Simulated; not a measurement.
# Calculated records

**Zn (P6_3/mmc): phonon-mediated transition temperature**

It takes space group P6_3/mmc (No. 194, hexagonal). The conventional cell has a = 2.620 Å, b = 2.620 Å, c = 5.206 Å, α = 90.00°, β = 90.00°, γ = 120.00°. Nearest to Zn lie 6 Zn at 2.62 Å.

```xyz
2
Lattice="2.6203 0.0000 0.0000 -1.3101 2.2692 0.0000 0.0000 0.0000 5.2059" Properties=species:S:1:pos:R:3 pbc="T T T"
Zn    0.0000    1.5128    1.3015
Zn    1.3101    0.7564    3.9044
```

```
method                                 : DFT PBE, scalar-relativistic, plane waves, PAW; PAW set soft_1
program                                : unnamed code
settings of one run                    : cutoff 420 eV, 24×24×12 k-mesh, Methfessel-Paxton occupations, smearing width 0.2 eV, 48×48×20 scattering mesh, 8×8×4 q-mesh, PAW set soft 1
cost                                   : 8 runs, 12 min in all on 1 × NVIDIA GB200 with 16 threads of Arm Neoverse V2, shared host (the runs of this entry)
notes                                  : Rows over the melting point describe no crystal. By the run’s own test λ is not converged in the fine mesh: it moves by 2 % between the two finest, and by up to 5 % in the other runs. The run’s transport test calls it not converged in the mesh; ρ(300 K) moves by 9 % in the component that moves most. μ* is a typed number, phonons are harmonic, and spin fluctuations are left out; at μ* = 0.13 McMillan’s formula turns 1 % in λ into about 2.1 % in Tc.
meshes                                 : q 8×8×4, k 24×24×12, scattering 48×48×20
coupling constant λ                    : 0.864
log mean phonon energy ħω_log          : 6.23 meV
Allen–Dynes Tc at μ* = 0.1             : 4.17 K
Allen–Dynes Tc at μ* = 0.13            : 3.43 K
anisotropic Eliashberg Tc at μ* = 0.1  : 4.11 K
anisotropic Eliashberg Tc at μ* = 0.13 : 3.4 K
```

In the last run (PBE, q 8×8×4, k 24×24×12, scattering 48×48×20), with λ = 0.86 and ħω_log = 6.23 meV, Tc at μ* = 0.13 is 3.3 K by McMillan's formula, 3.4 K by Allen and Dynes's and 3.4 K by the anisotropic Eliashberg equations. Raising μ* from 0.10 to 0.16 lowers the Allen–Dynes value from 4.2 to 2.7 K.

### MgB2 (P6/mmm): phonon-mediated transition temperature

The structure is hexagonal, space group P6/mmm (No. 191). The conventional cell has a = 3.078 Å, b = 3.078 Å, c = 3.515 Å, α = 90.00°, β = 90.00°, γ = 120.00°. Nearest to Mg lie 12 B at 2.50 Å. Nearest to B lie 3 B at 1.78 Å and 6 Mg at 2.50 Å. Farther neighbours are not listed.

```
Mg B
1.0
     3.07814    0.00000    0.00000
    -1.53907    2.66575    0.00000
     0.00000    0.00000    3.51476
Mg B
1 2
Direct
  0.00000 0.00000 0.00000
  0.33333 0.66667 0.50000
  0.66667 0.33333 0.50000
```

```
method                                 : DFT PBE, scalar-relativistic, plane waves, PAW; PAW set soft_1
program                                : unnamed code
settings of one run                    : cutoff 420 eV, 18×18×16 k-mesh, Methfessel-Paxton occupations, smearing width 0.2 eV, 30×30×20 scattering mesh, 6×6×4 q-mesh, PAW set soft 1
cost                                   : 7 runs, 5.8 min in all on 1 × NVIDIA GB200 with 16 threads of Arm Neoverse V2, shared host (the runs of this entry)
notes                                  : The program’s warnings: phonon interpolation lacks quadrupole term. The run’s transport test calls it not converged in the mesh; ρ(300 K) moves by 4 % in the component that moves most. μ* is a typed number, phonons are harmonic, and spin fluctuations are left out; at μ* = 0.13 McMillan’s formula turns 1 % in λ into about 3.4 % in Tc.
meshes                                 : q 6×6×4, k 18×18×16, scattering 30×30×20
coupling constant λ                    : 0.636
log mean phonon energy ħω_log          : 60.3 meV
Allen–Dynes Tc at μ* = 0.1             : 19.5 K
Allen–Dynes Tc at μ* = 0.13            : 14.2 K
anisotropic Eliashberg Tc at μ* = 0.1  : 37.6 K
anisotropic Eliashberg Tc at μ* = 0.13 : 33 K
```

In the last run (PBE, q 6×6×4, k 18×18×16, scattering 30×30×20), with λ = 0.64 and ħω_log = 60.3 meV, Tc at μ* = 0.13 is 14 K by McMillan's formula, 14 K by Allen and Dynes's and 33 K by the anisotropic Eliashberg equations. Raising μ* from 0.10 to 0.16 lowers the Allen–Dynes value from 20 to 9.7 K.

**ScGa3 (Pm-3m): Migdal–Eliashberg transition temperature**

The structure is cubic, space group Pm-3m (No. 221). The conventional cell has a = 4.053 Å, b = 4.053 Å, c = 4.053 Å, α = 90.00°, β = 90.00°, γ = 90.00°. Sc has 12 Ga at 2.87 Å nearest. Nearest to Ga lie 4 Sc at 2.87 Å and 8 Ga at 2.87 Å. Farther neighbours are not listed.

```
Sc Ga
1.0
     4.05251    0.00000    0.00000
     0.00000    4.05251    0.00000
     0.00000    0.00000    4.05251
Sc Ga
1 3
Direct
  0.00000 0.00000 0.00000
  0.00000 0.50000 0.50000
  0.50000 0.00000 0.50000
  0.50000 0.50000 0.00000
```

```
method                                 : DFT PBEsol, scalar-relativistic, plane waves, PAW; PAW set soft_1
program                                : unnamed code
settings of one run                    : cutoff 420 eV, 12×12×12 k-mesh, Methfessel-Paxton occupations, smearing width 0.2 eV, 20×20×20 scattering mesh, 3×3×3 q-mesh, PAW set soft 1
cost                                   : 6 runs, 1.9 min in all on 1 × NVIDIA GB200 with 16 threads of Arm Neoverse V2, shared host (the runs of this entry)
notes                                  : By the run’s own test λ is not converged in the fine mesh: it moves by 15 % between the two finest. The run’s transport test calls it not converged in the mesh; ρ(300 K) moves by 9 % in the component that moves most. μ* is a typed number, phonons are harmonic, and spin fluctuations are left out; at μ* = 0.13 McMillan’s formula turns 1 % in λ into about 4.3 % in Tc.
meshes                                 : q 3×3×3, k 12×12×12, scattering 20×20×20
coupling constant λ                    : 0.544
log mean phonon energy ħω_log          : 16.7 meV
Allen–Dynes Tc at μ* = 0.1             : 3.3 K
Allen–Dynes Tc at μ* = 0.13            : 2.15 K
anisotropic Eliashberg Tc at μ* = 0.1  : 2.97 K
anisotropic Eliashberg Tc at μ* = 0.13 : 1.85 K
```

In the last run (PBEsol, q 3×3×3, k 12×12×12, scattering 20×20×20), with λ = 0.54 and ħω_log = 16.7 meV, Tc at μ* = 0.13 is 2.1 K by McMillan's formula, 2.1 K by Allen and Dynes's and 1.9 K by the anisotropic Eliashberg equations. Allen and Dynes's formula meets the measured 2.1 K at μ* near 0.13.

[Logs are printed without paths, hosts, clocks, repeated set-up lines and the standing remarks that a program may print on its own settings, such as how far it seeks lower states.]

[Hosts, paths, dates, database ids (printed as entryN), source tags and the programs' standing remarks are cut or masked in the printed files.]
